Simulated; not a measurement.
# Phonons of NbC (Niobocarbide, Fm-3m) against volume, part 2 of 2

Aim: how do the optical modes of NbC (Niobocarbide, Fm-3m) move with volume?

DFT PBEsol, scalar-relativistic, plane waves, PAW; PAW set soft_1.

So far. Step 3 (Tight relaxation): The forces vanish by symmetry and the pressure is 0.007 GPa, within the tolerances set. The cell now holds 11.01 Å³/atom.

### Step 4. Zone-centre response at rest

The force constants come from the linear response of the density to a displacement.

The modes at rest are the reference of the series.

input.yaml reads:

```yaml
crystal:
  lattice:
    - [0.0, 2.2248818722, 2.2248818722]
    - [2.2248818722, 0.0, 2.2248818722]
    - [2.2248818722, 2.2248818722, 0.0]
  atoms:
    - { symbol: C, position: [0.5, 0.5, 0.5] }
    - { symbol: Nb, position: [0.0, 0.0, 0.0] }
kpoints:
  mp_grid: { grid: [16, 16, 16] }
hamiltonian:
  xc: pbesol
  pseudopotentials: { kind: paw, paw: { folder: soft_1 }, xc_functional: pbe }
scf:
  occupations: { method: methfessel_paxton, width: 0.2 }
output:
  eigenvalues: true
phonons:
  method: dfpt
```

Started as:

```
> dft run input.yaml --threads 4 --pin off --max-ram 10240MiB --backend cpu --events-out ev --progress --plain --runs-dir out
```

Numbers of over 12 decimals in the logs are rounded to 6 here.

Output:

```text
[...]
Crystal: 2 atoms, lattice volume = 22.027 Å³
Basis set: ecut = 420 eV, 411 PW (Γ), exchange–correlation on 48×48×48 points (8 copies of the dense FFT grid, shifted against one another)
Bands: 13, of which v1, the nominal top of the filled ones, is band 9 counted from 1 (8 counted from 0)
Symmetry: 48 space group operations
k-points: 349 of 4096 (irreducible under 8 space group operations, time reversal used)
[...]
SCF iter   1: F=—  HF=-4745.563180 eV  |F-HF|=—  |Δ(HF+E_count)|=         —  Δρ=1.61e-1  dr2=8.31e0  ethr=3.10e-3  ⟨swp⟩=5.0  Hψ=48704  notcnv=0  defer=3
[...]
SCF iter   9: F=-4743.416643 eV  HF=-4743.416643 eV  |F-HF|=0.00e0  |Δ(HF+E_count)|=  1.09e-11  S|Δr|=    0.00e0  Δρ=2.92e-8  dr2=2.77e-14  ethr=1.00e-12  ⟨swp⟩=10.4  Hψ=29764  notcnv=0
SCF 1 converged in 9 iterations: F = -4743.416643 eV  dr2 = 2.77e-14
[...]
DFPT response loops at Γ: preconditioner auto → Kerker (q_TF=auto, 2.613 Å⁻¹) (partly filled bands, converged f_vac=0.000); β = 1.00, the filter's whole step (`scf.mixing.beta` (0.50) is not read by the response loops under this deck's `scf.mixing.preconditioner`; to damp them name `kerker` or `kerker_dos`, under which they read `scf.mixing.beta`, and type it under 1.00, their step now; both keys bind the ground state too); Broyden in place of MSR1
SCF converged after 9 iterations
[...]
Free energy (F): -4743.416643 eV
[...]
Internal energy: -4743.416509 eV  (E = F + TS)
E sigma→0 (E₀):  -4743.416610 eV
Entropy (-TS):   -0.000135 eV (-0.067 meV/atom)
Fermi energy:    18.956885 eV
Step filling:    the computed levels leave a gap of 0.0000 eV = 0.0 smearing widths at the electron count; against every level under it full and every level over it empty, smearing changes F+E_penalty+E_count by +0.099 meV and its σ→0 estimate by +0.132 meV
[...]
--- Band table (eV; the first three rows and the last of 349) ---
  k-point 0: bands = [... 5 lower, 17.6166, 17.6166, 17.6166, 18.7622, 18.7622, 18.7622, 19.3332, 19.3332, ... 4 higher]
  k-point 1: bands = [... 5 lower, 17.1550, 17.4555, 17.4555, 18.1584, 18.1584, 19.0272, 20.2985, 20.2985, ... 4 higher]
  k-point 2: bands = [... 5 lower, 16.2644, 16.6671, 16.6671, 18.2258, 18.2258, 19.4049, 21.6099, 21.6099, ... 4 higher]
  k-point 348: bands = [... 5 lower, 14.2763, 14.5435, 14.5435, 20.5402, 20.5402, 22.3040, 24.2757, 24.5431, ... 4 higher]
--- Phonons (Γ-DFPT): 2 representative perturbations + reference, on 349 of 4096 k-points (Σ response iterations 6) ---
  k mesh reduced under 8 symmetry operations, with k and −k counted as one. Each operation leaves every solved perturbation unchanged. A smaller set is not used because it would not reduce the number of displacements times k-points to solve
  ASR residual: 1.489e-5 → 0.000e0 eV/Å²; symmetrization residual: 8.270e-8 eV/Å²
  ASR residual per site (eV/Å²): 1.10e-6 1.49e-5
  Γ frequencies (cm⁻¹): 0.00 0.00 0.00 545.13 545.13 545.13
  non-analytic LO–TO correction: not included (Born effective charges unavailable; polar crystals: no LO–TO splitting at Γ)
```

It took 8 s on 4 threads of AMD EPYC 7B13 (Zen 3), shared host; peak memory 0.66 GiB.

Numbers from this step:

| Property | Result |
| --- | --- |
| sum-rule residual before enforcement | 1.49e-5 eV/Å² |
| point group | m-3m |
| highest optical mode at the zone centre (no LO-TO term) | 545.1 cm⁻¹ |
| lowest optical zone-centre mode | 545.1 cm⁻¹ |

Patterns of degenerate modes are one choice out of their space. The modes at Γ (shares of kinetic energy by element, %):

```
mode  frequency (cm⁻¹)  symmetry  C %  Nb %
   1               0.0  acoustic   11    89
   2               0.0  acoustic   11    89
   3               0.0  acoustic   11    89
   4             545.1       T1u   89    11
   5             545.1       T1u   89    11
   6             545.1       T1u   89    11
```

Displacements in mode 6 (545.1 cm⁻¹), the largest set to 1:
```
C1   0.00  0.00  1.00
Nb2  0.00  0.00 -0.13
```

Before it was imposed, the acoustic sum rule was missed by 1.5e-5 eV/Å². Small misses are needed for a sound result but don't prove that mesh and cutoff are converged. The lowest optical mode is real, 545 cm⁻¹.

### Step 5. Ground state of a member: 1.06 times the volume at rest

The cell is set to 1.06 times the volume at rest; symmetry leaves nothing else free, so this is a single point.

input.yaml, the sections that differ from step 4:

```yaml
crystal:
  lattice:
    - [0.0, 2.2685180853, 2.2685180853]
    - [2.2685180853, 0.0, 2.2685180853]
    - [2.2685180853, 2.2685180853, 0.0]
  atoms:
    - { symbol: C, position: [0.5, 0.5, 0.5] }
    - { symbol: Nb, position: [0.0, 0.0, 0.0] }
output:
  forces: true
  stress: true
  eigenvalues: true
# kpoints, hamiltonian, scf: as in step 4
# phonons: removed
```

Output:

```text
[...]
Crystal: 2 atoms, lattice volume = 23.348 Å³
Basis set: ecut = 420 eV, 459 PW (Γ), exchange–correlation on 48×48×48 points (8 copies of the dense FFT grid, shifted against one another)
Bands: 13, of which v1, the nominal top of the filled ones, is band 9 counted from 1 (8 counted from 0)
Symmetry: 48 space group operations
[...]
k-points: 145 of 4096
[...]
SCF iter   1: F=—  HF=-4745.474685 eV  |F-HF|=—  |Δ(HF+E_count)|=         —  Δρ=1.54e-1  dr2=8.43e0  ethr=3.10e-3  ⟨swp⟩=5.0  Hψ=8994  notcnv=0
[...]
SCF iter   7: F=-4743.345080 eV  HF=-4743.345080 eV  |F-HF|=1.42e-8  |Δ(HF+E_count)|=   2.81e-8  S|Δr|=    0.00e0  Δρ=6.83e-6  dr2=1.60e-8  ethr=5.88e-10  ⟨swp⟩=8.0  Hψ=11145  notcnv=0
SCF 1 converged in 7 iterations: F = -4743.345080 eV  dr2 = 1.60e-8
[...]
SCF converged after 7 iterations
[...]
Free energy (F): -4743.345080 eV
[...]
Internal energy: -4743.344963 eV  (E = F + TS)
E sigma→0 (E₀):  -4743.345051 eV
Entropy (-TS):   -0.000118 eV (-0.059 meV/atom)
Fermi energy:    17.750862 eV
[...]
--- Stress (GPa, compression-positive) ---
      -16.499475       0.000000      -0.000000
       -0.000000     -16.499475       0.000000
       -0.000000       0.000000     -16.499475
  P = ⅓ Tr σ = -16.4995 GPa (-164.995 kbar)
--- Band table (eV; the first three rows and the last of 145) ---
  k-point 0: bands = [... 5 lower, 16.5098, 16.5098, 16.5098, 17.6018, 17.6018, 17.6018, 18.0770, 18.0770, ... 4 higher]
  k-point 1: bands = [... 5 lower, 16.0720, 16.3547, 16.3547, 17.0118, 17.0118, 17.8425, 19.0075, 19.0075, ... 4 higher]
  k-point 2: bands = [... 5 lower, 15.2152, 15.6052, 15.6052, 17.0737, 17.0737, 18.1853, 20.2404, 20.2404, ... 4 higher]
  k-point 144: bands = [... 5 lower, 13.3069, 13.4873, 13.4873, 19.2241, 19.2241, 20.7901, 22.6299, 22.7736, ... 4 higher]
```

Run time: 0.96 s. Hardware: 4 threads; peak memory 0.41 GiB; 3 s of CPU time.

Numbers from this step:

| Item | Value |
| --- | --- |
| pressure | -16.50 GPa |
| volume per atom | 11.67 Å³ |

The forces vanish by symmetry, at a pressure of -16.50 GPa.

### Step 6. Zone-centre modes of the member: 1.06 times the volume at rest

The zone-centre modes follow for 1.06 times the volume at rest.

input.yaml: that of step 5 with these lines changed.

```diff
@@ -16,4 +16,4 @@
 output:
-  forces: true
-  stress: true
   eigenvalues: true
+phonons:
+  method: dfpt
```

Output:

```text
[...]
Crystal: 2 atoms, lattice volume = 23.348 Å³
Basis set: ecut = 420 eV, 459 PW (Γ), exchange–correlation on 48×48×48 points (8 copies of the dense FFT grid, shifted against one another)
Bands: 13, of which v1, the nominal top of the filled ones, is band 9 counted from 1 (8 counted from 0)
Symmetry: 48 space group operations
k-points: 349 of 4096 (irreducible under 8 space group operations, time reversal used)
[...]
SCF iter   1: F=—  HF=-4745.474853 eV  |F-HF|=—  |Δ(HF+E_count)|=         —  Δρ=1.54e-1  dr2=8.43e0  ethr=3.10e-3  ⟨swp⟩=5.0  Hψ=48735  notcnv=0
[...]
SCF iter   9: F=-4743.345080 eV  HF=-4743.345080 eV  |F-HF|=0.00e0  |Δ(HF+E_count)|=  9.09e-13  S|Δr|=    0.00e0  Δρ=6.89e-8  dr2=1.08e-12  ethr=1.00e-12  ⟨swp⟩=10.6  Hψ=30398  notcnv=0
SCF 1 converged in 9 iterations: F = -4743.345080 eV  dr2 = 1.08e-12
[...]
SCF converged after 9 iterations
[...]
Free energy (F): -4743.345080 eV
[...]
Internal energy: -4743.344962 eV  (E = F + TS)
E sigma→0 (E₀):  -4743.345051 eV
Entropy (-TS):   -0.000118 eV (-0.059 meV/atom)
Fermi energy:    17.750828 eV
[...]
--- Band table (eV; the first three rows and the last of 349) ---
  k-point 0: bands = [... 5 lower, 16.5098, 16.5098, 16.5098, 17.6018, 17.6018, 17.6018, 18.0770, 18.0770, ... 4 higher]
  k-point 1: bands = [... 5 lower, 16.0719, 16.3547, 16.3547, 17.0118, 17.0118, 17.8426, 19.0075, 19.0075, ... 4 higher]
  k-point 2: bands = [... 5 lower, 15.2152, 15.6052, 15.6052, 17.0737, 17.0737, 18.1853, 20.2404, 20.2404, ... 4 higher]
  k-point 348: bands = [... 5 lower, 13.3069, 13.4873, 13.4873, 19.2241, 19.2241, 20.7900, 22.6298, 22.7735, ... 4 higher]
[...]
ASR residual: 3.839e-5 → 0.000e0 eV/Å²; symmetrization residual: 4.468e-7 eV/Å²
  ASR residual per site (eV/Å²): 6.90e-6 3.84e-5
  Γ frequencies (cm⁻¹): 0.00 0.00 0.00 482.68 482.68 482.68
[...]
```

It took 7.8 s on 4 threads; peak memory 0.68 GiB.

Numbers from this step:

```
sum-rule residual before enforcement                    : 3.84e-5 eV/Å²
highest optical mode at the zone centre (no LO-TO term) : 482.7 cm⁻¹
lowest optical zone-centre mode                         : 482.7 cm⁻¹
```

Patterns of degenerate modes are one choice out of their space. The modes at Γ (shares of kinetic energy by element, %):

```
mode  frequency (cm⁻¹)  symmetry  C %  Nb %
   1               0.0  acoustic   11    89
   2               0.0  acoustic   11    89
   3               0.0  acoustic   11    89
   4             482.7       T1u   89    11
   5             482.7       T1u   89    11
   6             482.7       T1u   89    11
```

The optical mode lies at 482.7 cm⁻¹.

Between step 4 and this run (volume ratio 1.06) the value for the highest optical mode at the zone centre (no LO-TO term) moves from 545 cm⁻¹ to 483 cm⁻¹ (-11 %).

### Step 7. Ground state of a member: 0.9 times the volume at rest

The cell is set to 0.9 times the volume at rest; symmetry leaves nothing else free, so this is a single point.

input.yaml, the sections that differ from step 6:

```yaml
crystal:
  lattice:
    - [0.0, 2.1480998296, 2.1480998296]
    - [2.1480998296, 0.0, 2.1480998296]
    - [2.1480998296, 2.1480998296, 0.0]
  atoms:
    - { symbol: C, position: [0.5, 0.5, 0.5] }
    - { symbol: Nb, position: [0.0, 0.0, 0.0] }
output:
  forces: true
  stress: true
  eigenvalues: true
# kpoints, hamiltonian, scf: as in step 6
# phonons: removed
```

Output:

```text
[...]
Crystal: 2 atoms, lattice volume = 19.824 Å³
Basis set: ecut = 420 eV, 387 PW (Γ), exchange–correlation on 48×48×48 points (8 copies of the dense FFT grid, shifted against one another)
Bands: 13, of which v1, the nominal top of the filled ones, is band 9 counted from 1 (8 counted from 0)
Symmetry: 48 space group operations
[...]
k-points: 145 of 4096
[...]
k-point 0: bands = [... 5 lower, 19.7371, 19.7371, 19.7371, 20.9976, 20.9976, 20.9976, 21.7533, 21.7533, ... 4 higher]
  k-point 1: bands = [... 5 lower, 19.2358, 19.5691, 19.5691, 20.3602, 20.3602, 21.3035, 22.7889, 22.7889, ... 4 higher]
  k-point 2: bands = [... 5 lower, 18.2862, 18.7104, 18.7104, 20.4345, 20.4345, 21.7413, 24.2519, 24.2519, ... 4 higher]
  k-point 144: bands = [... 5 lower, 16.1525, 16.6304, 16.6304, 23.0778, 23.0778, 25.2415, 27.4795, 27.9975, ... 4 higher]
[key lines of the parts left out:]
SCF converged after 7 iterations
Free energy (F): -4743.152630 eV
Fermi energy:    21.280208 eV
P = ⅓ Tr σ = 42.0355 GPa (420.355 kbar)
```

Elapsed: 1 s, on 4 threads; peak memory 0.4 GiB; 3.1 s of CPU time.

This step gave:

* pressure: 42.04 GPa
* volume per atom: 9.912 Å³

The forces vanish by symmetry, at a pressure of 42.04 GPa.

### Step 8. Modes of this member: 0.9 times the volume at rest

The zone-centre modes follow for 0.9 times the volume at rest.

input.yaml: that of step 7 with these lines changed.

```diff
@@ -16,4 +16,4 @@
 output:
-  forces: true
-  stress: true
   eigenvalues: true
+phonons:
+  method: dfpt
```

Output:

```text
[...]
Crystal: 2 atoms, lattice volume = 19.824 Å³
Basis set: ecut = 420 eV, 387 PW (Γ), exchange–correlation on 48×48×48 points (8 copies of the dense FFT grid, shifted against one another)
Bands: 13, of which v1, the nominal top of the filled ones, is band 9 counted from 1 (8 counted from 0)
Symmetry: 48 space group operations
k-points: 349 of 4096 (irreducible under 8 space group operations, time reversal used)
[...]
k-point 2: bands = [... 5 lower, 18.2862, 18.7104, 18.7104, 20.4345, 20.4345, 21.7413, 24.2519, 24.2519, ... 4 higher]
  k-point 348: bands = [... 5 lower, 16.1525, 16.6304, 16.6304, 23.0778, 23.0778, 25.2416, 27.4795, 27.9975, ... 4 higher]
[...]
ASR residual: 8.848e-5 → 0.000e0 eV/Å²; symmetrization residual: 1.202e-7 eV/Å²
  ASR residual per site (eV/Å²): 1.39e-6 8.85e-5
  Γ frequencies (cm⁻¹): 0.00 0.00 0.00 657.41 657.41 657.41
[...]
[key lines of the parts left out:]
SCF converged after 9 iterations
Free energy (F): -4743.152630 eV
Fermi energy:    21.280223 eV
```

The job ended after 7.5 s (4 threads; peak memory 0.64 GiB).

This step gave:

| Item | Value |
| --- | --- |
| sum-rule residual before enforcement | 8.85e-5 eV/Å² |
| highest optical mode at the zone centre (no LO-TO term) | 657.4 cm⁻¹ |
| lowest optical zone-centre mode | 657.4 cm⁻¹ |

Patterns of degenerate modes are one choice out of their space. Modes at Γ, with each element's share of the kinetic energy:

```
mode  frequency (cm⁻¹)  symmetry  C %  Nb %
   1               0.0  acoustic   11    89
   2               0.0  acoustic   11    89
   3               0.0  acoustic   11    89
   4             657.4       T1u   89    11
   5             657.4       T1u   89    11
   6             657.4       T1u   89    11
```

The optical mode lies at 657.4 cm⁻¹.

Between step 4 and this run (volume ratio 0.9) the value for the highest optical mode at the zone centre (no LO-TO term) moves from 545 cm⁻¹ to 657 cm⁻¹ (+21 %).

### Step 9. The series together

The members are set side by side, also those not shown above.

Each row is one cell with its response, relaxed at fixed volume as far as symmetry leaves anything free; energies are extrapolated to zero smearing, and E0 is that at rest; shape and atoms are relaxed in each cell where symmetry leaves them free; all runs use 16×16×16 k points and Methfessel-Paxton smearing of 0.2 eV. State of the crystal along the series:

```
volume ratio  V (Å³/atom)  pressure (GPa)  E - E0 (meV/atom)
         0.9        9.912           42.04                132
        0.92        10.13           31.79              81.38
        0.94        10.35           22.56              44.13
        0.96        10.57           14.25              18.93
        0.98        10.79           6.758              4.571
        0.99         10.9           3.295              1.124
           1        11.01        0.007291                  0
        1.02        11.23          -6.077              4.242
        1.04        11.45          -11.56              16.43
        1.06        11.67           -16.5              35.78
```

Each mode is tracked from rest by its pattern, and modes that stay within 0.3 cm⁻¹ of each other stand once; shape and atoms are relaxed in each cell where symmetry leaves them free; all runs use 16×16×16 k points and Methfessel-Paxton smearing of 0.2 eV. Optical modes along the series:

```
V (Å³/atom)  mode 4 T1u (cm⁻¹)
      9.912              657.4
      10.13                634
      10.35              611.1
      10.57              588.7
      10.79              566.7
       10.9              555.9
      11.01              545.1
      11.23                524
      11.45              503.1
      11.67              482.7
```

From cubic fits (parabolas where under five rows exist) of ln ω and P against ln V through the rows within about 4 % of rest: γ = −d ln ω / d ln V and dω/dP = γ ω / B. Slopes at rest:

```
      mode  fitted frequency at rest (cm⁻¹)  Grüneisen parameter γ  dω/dP (cm⁻¹/GPa)
mode 4 T1u                            545.2                   1.96              3.33
```

### Step 10. Outcome

| Item | Value |
| --- | --- |
| members | 10 |
| highest optical mode at the zone centre (no LO-TO term), at rest | 545.1 cm⁻¹ |
| bulk modulus at rest | 320 GPa |
| mode 4 T1u, γ | 1.96 |

What this shows: The series spans -16.5 to 42.0 GPa, and the slope at rest gives a bulk modulus of 320 GPa. The optical mode has γ = 1.96 and moves by 3.3 cm⁻¹ for each GPa. One k mesh and one cutoff serve the ground states and modes of all volumes. These are harmonic frequencies at zero temperature: anharmonic shifts, linewidths and thermal expansion are left out. With no gap, or one that is small against the smearing, the frequencies hang on the k mesh and the smearing, most of all near Kohn anomalies. The runs are without spin polarisation, although the cell has an odd electron count. The PAW files were made for PBE; the program adapts parts of them to the functional of the run, but their partial waves stay those of PBE, an approximation that was not tested in this session. Only the zone centre was solved, so an instability at another wavevector cannot show here.

[Logs are printed without paths, hosts, clocks, repeated set-up lines and the standing remarks that a program may print on its own settings, such as how far it seeks lower states.]

[Hosts, paths, dates, database ids (printed as entryN), source tags and the programs' standing remarks are cut or masked in the printed files.]
